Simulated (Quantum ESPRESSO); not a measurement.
# Phonon transport in RbCl (Fm-3m) with pw.x and phono3py, part 5 of 5

How well does the lattice of RbCl conduct heat, and how do the transport settings change the answer?

Measurements to reproduce:
- thermal conductivity 2.8 W/m/K near room temperature (given in “Combining the AFLOW GIBBS and Elastic Libraries to efficiently and robustly screen thermo-mechanical properties of solids”, 2017, arXiv:1611.05714)

Quantum ESPRESSO 7.5; DFT PBE, scalar-relativistic, plane waves, GBRV ultrasoft pseudopotentials.

So far, mean eps_inf: step 5 (Born charges and dielectric tensor) 2.28.

The database entry behind the starting cell differs from later determinations by our own check (about 0.5 % short), so it need not match the best structure at ambient conditions.

**6. Forces on a displaced cell**

One atom (for the harmonic constants) or a pair of atoms (for the cubic ones) is moved by a few hundredths of an ångström; the forces on all atoms give a column of force constants. The threshold is tight because the forces are small.

System of this step: RbCl. The cell holds 54 atoms: 27 Rb and 27 Cl. Cell: a = 14.205 Å, b = 14.205 Å, c = 14.205 Å, α = 60.0°, β = 60.0°, γ = 60.0°. It derives from RbCl, repeated 3×3×3.

Input file disp-00001.in:

```
 &control
    calculation='scf',
    prefix='x',
    outdir='./tmp',
    pseudo_dir='./pseudo',
    tprnfor=.true.,
    disk_io='none',
 /
 &system
    ibrav=0,
    nat=54,
    ntyp=2,
    ecutwfc=40.0,
    ecutrho=240.0,
    occupations='fixed',
    nbnd=218,
 /
 &electrons
    conv_thr=1.0d-11,
    mixing_beta=0.7,
    electron_maxstep=100,
 /
ATOMIC_SPECIES
 Rb     85.4678  Rb.upf
 Cl     35.4500  Cl.upf
CELL_PARAMETERS angstrom
     0.000000000   10.044445479   10.044445479
    10.044445479    0.000000000   10.044445479
    10.044445479   10.044445479    0.000000000
ATOMIC_POSITIONS crystal
 Rb     0.001407956   0.000000000   0.000000000
 Rb     0.333333333   0.000000000   0.000000000
 Rb     0.666666667   0.000000000   0.000000000
 Rb     0.000000000   0.333333333   0.000000000
 Rb     0.333333333   0.333333333   0.000000000
 Rb     0.666666667   0.333333333   0.000000000
 Rb     0.000000000   0.666666667   0.000000000
 Rb     0.333333333   0.666666667   0.000000000
 Rb     0.666666667   0.666666667   0.000000000
 Rb     0.000000000   0.000000000   0.333333333
 Rb     0.333333333   0.000000000   0.333333333
 Rb     0.666666667   0.000000000   0.333333333
 Rb     0.000000000   0.333333333   0.333333333
 Rb     0.333333333   0.333333333   0.333333333
 Rb     0.666666667   0.333333333   0.333333333
 Rb     0.000000000   0.666666667   0.333333333
 Rb     0.333333333   0.666666667   0.333333333
 Rb     0.666666667   0.666666667   0.333333333
 Rb     0.000000000   0.000000000   0.666666667
 Rb     0.333333333   0.000000000   0.666666667
 Rb     0.666666667   0.000000000   0.666666667
 Rb     0.000000000   0.333333333   0.666666667
 Rb     0.333333333   0.333333333   0.666666667
 Rb     0.666666667   0.333333333   0.666666667
 Rb     0.000000000   0.666666667   0.666666667
 Rb     0.333333333   0.666666667   0.666666667
 Rb     0.666666667   0.666666667   0.666666667
 Cl     0.166666667   0.166666667   0.166666667
 Cl     0.500000000   0.166666667   0.166666667
 Cl     0.833333333   0.166666667   0.166666667
 Cl     0.166666667   0.500000000   0.166666667
 Cl     0.500000000   0.500000000   0.166666667
 Cl     0.833333333   0.500000000   0.166666667
 Cl     0.166666667   0.833333333   0.166666667
 Cl     0.500000000   0.833333333   0.166666667
 Cl     0.833333333   0.833333333   0.166666667
 Cl     0.166666667   0.166666667   0.500000000
 Cl     0.500000000   0.166666667   0.500000000
 Cl     0.833333333   0.166666667   0.500000000
 Cl     0.166666667   0.500000000   0.500000000
 Cl     0.500000000   0.500000000   0.500000000
 Cl     0.833333333   0.500000000   0.500000000
 Cl     0.166666667   0.833333333   0.500000000
 Cl     0.500000000   0.833333333   0.500000000
 Cl     0.833333333   0.833333333   0.500000000
 Cl     0.166666667   0.166666667   0.833333333
 Cl     0.500000000   0.166666667   0.833333333
 Cl     0.833333333   0.166666667   0.833333333
 Cl     0.166666667   0.500000000   0.833333333
 Cl     0.500000000   0.500000000   0.833333333
 Cl     0.833333333   0.500000000   0.833333333
 Cl     0.166666667   0.833333333   0.833333333
 Cl     0.500000000   0.833333333   0.833333333
 Cl     0.833333333   0.833333333   0.833333333
K_POINTS automatic
 2 2 2 0 0 0
```

On the command line:

```console
OMP_NUM_THREADS=1 mpirun -n 4 pw.x -nk 4 -in disp-00001.in > disp-00001.out
```

Output:

```text
[banner, memory and clock lines left out]
Program PWSCF v.7.5

     Message from routine setup:
     using ibrav=0 with symmetry is DISCOURAGED, use correct ibrav instead

     G-vector sticks info

     bravais-lattice index     =            0
     lattice parameter (alat)  =      26.8435  a.u.
     unit-cell volume          =   13677.4298 (a.u.)^3
     number of atoms/cell      =           54
     number of atomic types    =            2
     number of electrons       =       432.00
     number of Kohn-Sham states=          218
     kinetic-energy cutoff     =      40.0000  Ry
     charge density cutoff     =     240.0000  Ry
     scf convergence threshold =      1.0E-11
     mixing beta               =       0.7000
     number of iterations used =            8  plain     mixing
     Exchange-correlation=  SLA  PW   PBX  PBC
                           (   1   4   3   4   0   0   0)

     celldm(1)=  26.843543  celldm(2)=   0.000000  celldm(3)=   0.000000
     celldm(4)=   0.000000  celldm(5)=   0.000000  celldm(6)=   0.000000

     crystal axes: (cart. coord. in units of alat)
               a(1) = (   0.000000   0.707107   0.707107 )
               a(2) = (   0.707107   0.000000   0.707107 )
               a(3) = (   0.707107   0.707107   0.000000 )

     reciprocal axes: (cart. coord. in units 2 pi/alat)
               b(1) = ( -0.707107  0.707107  0.707107 )
               b(2) = (  0.707107 -0.707107  0.707107 )
               b(3) = (  0.707107  0.707107 -0.707107 )

     PseudoPot. # 1 for Rb read from file:
     ./pseudo/Rb.upf
     Pseudo is Ultrasoft + core correction, Zval =  9.0
     Using radial grid of  881 points,  6 beta functions with:
                l(1) =   0
                l(2) =   0
                l(3) =   1
                l(4) =   1
                l(5) =   2
                l(6) =   2
     Q(r) pseudized with  8 coefficients,  rinner =    1.900   1.900   1.900
                                                       1.900   1.900

     PseudoPot. # 2 for Cl read from file:
     ./pseudo/Cl.upf
     Pseudo is Ultrasoft + core correction, Zval =  7.0
     Using radial grid of  909 points,  6 beta functions with:
                l(1) =   0
                l(2) =   0
                l(3) =   1
                l(4) =   1
                l(5) =   2
                l(6) =   2
     Q(r) pseudized with  8 coefficients,  rinner =    1.300   1.300   1.300
                                                       1.300   1.300

     atomic species   valence    mass     pseudopotential
     Rb                9.00    85.46780     Rb( 1.00)
     Cl                7.00    35.45000     Cl( 1.00)

      4 Sym. Ops. (no inversion) found

   Cartesian axes

     site n.     atom                  positions (alat units)
         1        Rb     tau(   1) = (   0.0000000   0.0009956   0.0009956  )
         2        Rb     tau(   2) = (   0.0000000   0.2357023   0.2357023  )
         3        Rb     tau(   3) = (   0.0000000   0.4714045   0.4714045  )
         4        Rb     tau(   4) = (   0.2357023   0.0000000   0.2357023  )
         5        Rb     tau(   5) = (   0.2357023   0.2357023   0.4714045  )
         6        Rb     tau(   6) = (   0.2357023   0.4714045   0.7071068  )
         7        Rb     tau(   7) = (   0.4714045   0.0000000   0.4714045  )
         8        Rb     tau(   8) = (   0.4714045   0.2357023   0.7071068  )
         9        Rb     tau(   9) = (   0.4714045   0.4714045   0.9428090  )
        10        Rb     tau(  10) = (   0.2357023   0.2357023   0.0000000  )
        11        Rb     tau(  11) = (   0.2357023   0.4714045   0.2357023  )
        12        Rb     tau(  12) = (   0.2357023   0.7071068   0.4714045  )
        13        Rb     tau(  13) = (   0.4714045   0.2357023   0.2357023  )
        14        Rb     tau(  14) = (   0.4714045   0.4714045   0.4714045  )
        15        Rb     tau(  15) = (   0.4714045   0.7071068   0.7071068  )
        16        Rb     tau(  16) = (   0.7071068   0.2357023   0.4714045  )
[...]
20        Rb     tau(  20) = (   0.4714045   0.7071068   0.2357023  )
        21        Rb     tau(  21) = (   0.4714045   0.9428090   0.4714045  )
        22        Rb     tau(  22) = (   0.7071068   0.4714045   0.2357023  )
        23        Rb     tau(  23) = (   0.7071068   0.7071068   0.4714045  )
        24        Rb     tau(  24) = (   0.7071068   0.9428090   0.7071068  )
        25        Rb     tau(  25) = (   0.9428090   0.4714045   0.4714045  )
        26        Rb     tau(  26) = (   0.9428090   0.7071068   0.7071068  )
        27        Rb     tau(  27) = (   0.9428090   0.9428090   0.9428090  )
        28        Cl     tau(  28) = (   0.2357023   0.2357023   0.2357023  )
        29        Cl     tau(  29) = (   0.2357023   0.4714045   0.4714045  )
        30        Cl     tau(  30) = (   0.2357023   0.7071068   0.7071068  )
        31        Cl     tau(  31) = (   0.4714045   0.2357023   0.4714045  )
        32        Cl     tau(  32) = (   0.4714045   0.4714045   0.7071068  )
        33        Cl     tau(  33) = (   0.4714045   0.7071068   0.9428090  )
        34        Cl     tau(  34) = (   0.7071068   0.2357023   0.7071068  )
        35        Cl     tau(  35) = (   0.7071068   0.4714045   0.9428090  )
        36        Cl     tau(  36) = (   0.7071068   0.7071068   1.1785113  )
        37        Cl     tau(  37) = (   0.4714045   0.4714045   0.2357023  )
        38        Cl     tau(  38) = (   0.4714045   0.7071068   0.4714045  )
        39        Cl     tau(  39) = (   0.4714045   0.9428090   0.7071068  )
        40        Cl     tau(  40) = (   0.7071068   0.4714045   0.4714045  )
        41        Cl     tau(  41) = (   0.7071068   0.7071068   0.7071068  )
        42        Cl     tau(  42) = (   0.7071068   0.9428090   0.9428090  )
        43        Cl     tau(  43) = (   0.9428090   0.4714045   0.7071068  )
[...]
47        Cl     tau(  47) = (   0.7071068   0.9428090   0.4714045  )
        48        Cl     tau(  48) = (   0.7071068   1.1785113   0.7071068  )
        49        Cl     tau(  49) = (   0.9428090   0.7071068   0.4714045  )
        50        Cl     tau(  50) = (   0.9428090   0.9428090   0.7071068  )
        51        Cl     tau(  51) = (   0.9428090   1.1785113   0.9428090  )
        52        Cl     tau(  52) = (   1.1785113   0.7071068   0.7071068  )
        53        Cl     tau(  53) = (   1.1785113   0.9428090   0.9428090  )
        54        Cl     tau(  54) = (   1.1785113   1.1785113   1.1785113  )

     number of k points=     5
                       cart. coord. in units 2pi/alat
[...]
total energy              =   -2341.77643111 Ry
     estimated scf accuracy    <       0.47067283 Ry

     iteration #  3     ecut=    40.00 Ry     beta= 0.70
     Davidson diagonalization with overlap
     ethr =  1.09E-04,  avg # of iterations =  2.0

     negative rho (up, down):  2.368E+00 0.000E+00

     total energy              =   -2341.86182508 Ry
     estimated scf accuracy    <       0.00918153 Ry

     iteration #  4     ecut=    40.00 Ry     beta= 0.70
     Davidson diagonalization with overlap
     ethr =  2.13E-06,  avg # of iterations =  4.4

     negative rho (up, down):  2.366E+00 0.000E+00

     total energy              =   -2341.86360162 Ry
     estimated scf accuracy    <       0.00050483 Ry

     iteration #  5     ecut=    40.00 Ry     beta= 0.70
     Davidson diagonalization with overlap
     ethr =  1.17E-07,  avg # of iterations =  4.0

     negative rho (up, down):  2.365E+00 0.000E+00

     total energy              =   -2341.86372008 Ry
     estimated scf accuracy    <       0.00000670 Ry

     iteration #  6     ecut=    40.00 Ry     beta= 0.70
     Davidson diagonalization with overlap
     ethr =  1.55E-09,  avg # of iterations =  5.8

     negative rho (up, down):  2.364E+00 0.000E+00

     total energy              =   -2341.86373129 Ry
     estimated scf accuracy    <       0.00000037 Ry

     iteration #  7     ecut=    40.00 Ry     beta= 0.70
     Davidson diagonalization with overlap
     ethr =  8.58E-11,  avg # of iterations =  3.6

     negative rho (up, down):  2.364E+00 0.000E+00

     total energy              =   -2341.86373144 Ry
     estimated scf accuracy    <       0.00000002 Ry

     iteration #  8     ecut=    40.00 Ry     beta= 0.70
     Davidson diagonalization with overlap
     ethr =  5.20E-12,  avg # of iterations =  4.2

     negative rho (up, down):  2.364E+00 0.000E+00

     total energy              =   -2341.86373146 Ry
     estimated scf accuracy    <          5.3E-09 Ry

     iteration #  9     ecut=    40.00 Ry     beta= 0.70
     Davidson diagonalization with overlap
     ethr =  1.23E-12,  avg # of iterations =  2.4

     negative rho (up, down):  2.364E+00 0.000E+00

     total energy              =   -2341.86373146 Ry
     estimated scf accuracy    <          6.2E-10 Ry

     iteration # 10     ecut=    40.00 Ry     beta= 0.70
     Davidson diagonalization with overlap
     ethr =  1.43E-13,  avg # of iterations =  3.6

     negative rho (up, down):  2.364E+00 0.000E+00

     total energy              =   -2341.86373146 Ry
     estimated scf accuracy    <          4.9E-11 Ry

     iteration # 11     ecut=    40.00 Ry     beta= 0.70
     Davidson diagonalization with overlap
     ethr =  1.00E-13,  avg # of iterations =  1.4

     negative rho (up, down):  2.364E+00 0.000E+00

     total energy              =   -2341.86373146 Ry
     estimated scf accuracy    <          1.1E-11 Ry

     iteration # 12     ecut=    40.00 Ry     beta= 0.70
     Davidson diagonalization with overlap
     ethr =  1.00E-13,  avg # of iterations =  1.0

     negative rho (up, down):  2.364E+00 0.000E+00

     End of self-consistent calculation

          k = 0.0000 0.0000 0.0000 ( 58623 PWs)   bands (ev):

   -23.3177 -23.3106 -23.3099 -23.3091 -23.3089 -23.3087 -23.3082 -23.3077
   -23.3074 -23.3066 -23.3064 -23.3055 -23.3053 -23.3052 -23.3050 -23.3038
   -23.3037 -23.3036 -23.3028 -23.3027 -23.3022 -23.3020 -23.3017 -23.3015
   -23.3009 -23.3007 -23.2991 -11.2543 -11.2513 -11.2509 -11.2501 -11.2500
   -11.2500 -11.2493 -11.2471 -11.2198 -11.2182 -11.2147 -11.2143 -11.2142
   -11.2140 -11.2140 -11.2139 -11.2137 -11.2136 -11.2131 -11.2109 -11.2094
   -11.2036 -11.2033 -11.2026 -11.2025 -11.1996 -11.1991  -7.5123  -7.5120
    -7.5115  -7.5114  -7.5113  -7.5109  -7.5109  -7.5105  -7.5104  -7.5104
    -7.5100  -7.5096  -7.4523  -7.4523  -7.4517  -7.4516  -7.4510  -7.4509
    -7.4243  -7.4243  -7.4241  -7.4241  -7.4236  -7.4236  -7.4235  -7.4235
    -7.4231  -7.4231  -7.4229  -7.4229  -7.4030  -7.4027  -7.4023  -7.4022
    -7.4021  -7.4020  -7.4020  -7.4017  -7.4016  -7.4016  -7.4012  -7.4009
    -7.3903  -7.3902  -7.3898  -7.3897  -7.3897  -7.3894  -7.3894  -7.3893
    -7.3893  -7.3893  -7.3887  -7.3887  -7.3715  -7.3714  -7.3713  -7.3712
    -7.3704  -7.3704  -7.3702  -7.3702  -7.3701  -7.3701  -7.3700  -7.3699
    -7.3693  -7.3692  -7.3691  -7.3689  -7.3617  -7.3615  -7.3613  -7.3510
[...]
5.5771   7.4595

          k =-0.3536-0.3536 0.3536 ( 58328 PWs)   bands (ev):

[...]
6.1652   6.1652

          k =-0.7071 0.0000 0.0000 ( 58398 PWs)   bands (ev):

[...]
6.2725   6.2725

          k =-0.3536-0.3536-0.3536 ( 58328 PWs)   bands (ev):

[...]
6.1642   6.1662

          k =-0.0000-0.7071 0.0000 ( 58398 PWs)   bands (ev):

[...]
0.2620   0.2629   0.2629   0.4027   0.4043   0.4137   0.4143   0.4145
     0.4151   0.4166   0.4527   0.4532   0.4539   0.4543   0.4546   0.4547
     0.4550   0.4552   0.4554   0.4559   0.4563   0.4571   0.4844   0.4852
     0.4863   0.4863   0.4867   0.4869   0.4883   0.4890   0.4898   0.4900
     0.4914   0.4916   0.4919   0.4920   0.4937   0.4938   0.5361   0.5362
     0.5373   0.5374   0.5601   0.5612   0.5615   0.5625   0.5822   0.5827
     0.5836   0.5838   0.5839   0.5841   0.5854   0.5857   0.6344   0.6344
     0.6513   0.6523   0.6528   0.6540   0.6999   0.6999   0.7015   0.7015
     6.2718   6.2732

     highest occupied, lowest unoccupied level (ev):     0.7384    5.5771

!    total energy              =   -2341.86373146 Ry
     estimated scf accuracy    <          2.5E-12 Ry

     The total energy is the sum of the following terms:
     one-electron contribution =    -606.81464533 Ry
     hartree contribution      =     440.30912860 Ry
     xc contribution           =    -610.64711771 Ry
     ewald contribution        =   -1564.71109701 Ry

     convergence has been achieved in  12 iterations

     negative rho (up, down):  2.364E+00 0.000E+00

     Forces acting on atoms (cartesian axes, Ry/au):

     atom    1 type  1   force =     0.00000000   -0.00084016   -0.00084016
     atom    2 type  1   force =     0.00000000    0.00012025    0.00012025
     atom    3 type  1   force =    -0.00000000    0.00011843    0.00011843
     atom    4 type  1   force =     0.00008956   -0.00002666    0.00002975
     atom    5 type  1   force =     0.00000002    0.00001711    0.00001730
     atom    6 type  1   force =    -0.00008924    0.00003008   -0.00002618
     atom    7 type  1   force =     0.00008924   -0.00002618    0.00003008
     atom    8 type  1   force =    -0.00008956    0.00002975   -0.00002666
     atom    9 type  1   force =    -0.00000002    0.00001730    0.00001711
     atom   10 type  1   force =     0.00008956    0.00002975   -0.00002666
     atom   11 type  1   force =     0.00000002    0.00001730    0.00001711
     atom   12 type  1   force =    -0.00008924   -0.00002618    0.00003008
     atom   13 type  1   force =     0.00001961   -0.00000240   -0.00000240
     atom   14 type  1   force =    -0.00001948   -0.00000229   -0.00000229
     atom   15 type  1   force =    -0.00000014    0.00000509    0.00000509
     atom   16 type  1   force =    -0.00000000   -0.00005976   -0.00005922
[...]
atom   47 type  2   force =    -0.00000000   -0.00004049   -0.00004081
     atom   48 type  2   force =    -0.00000000    0.00020427    0.00006981
     atom   49 type  2   force =    -0.00002474    0.00000091   -0.00001601
     atom   50 type  2   force =     0.00002471   -0.00001588    0.00000086
     atom   51 type  2   force =     0.00000006    0.00001533    0.00001543
     atom   52 type  2   force =     0.00000089    0.00006926    0.00006926
     atom   53 type  2   force =     0.00004064   -0.00002504   -0.00002504
     atom   54 type  2   force =    -0.00004010   -0.00002493   -0.00002493

     Total force =     0.001351     Total SCF correction =     0.000001
     Message from routine punch:
     Nothing written, as per user request (disk_io='none')
```

It took 46 min on 4 MPI ranks of Arm Neoverse V1, shared host.

At this level the gap is 4.84 eV on the k-mesh of the self-consistent run, which can miss the band edges.

**7. Summary of results**

```json
{
 "κ at 300 K": "not obtained"
}
```

The third-order batch did not finish on sound settings.

[Logs are printed without paths, hosts, clocks, repeated set-up lines and the standing remarks that a program may print on its own settings, such as how far it seeks lower states.]

[Hosts, paths, dates, database ids (printed as entryN), source tags and the programs' standing remarks are cut or masked in the printed files.]

[A step with changed settings may run another functional than the one named; its input shows which.]

[Of the runs on displaced cells, only some may be shown.]
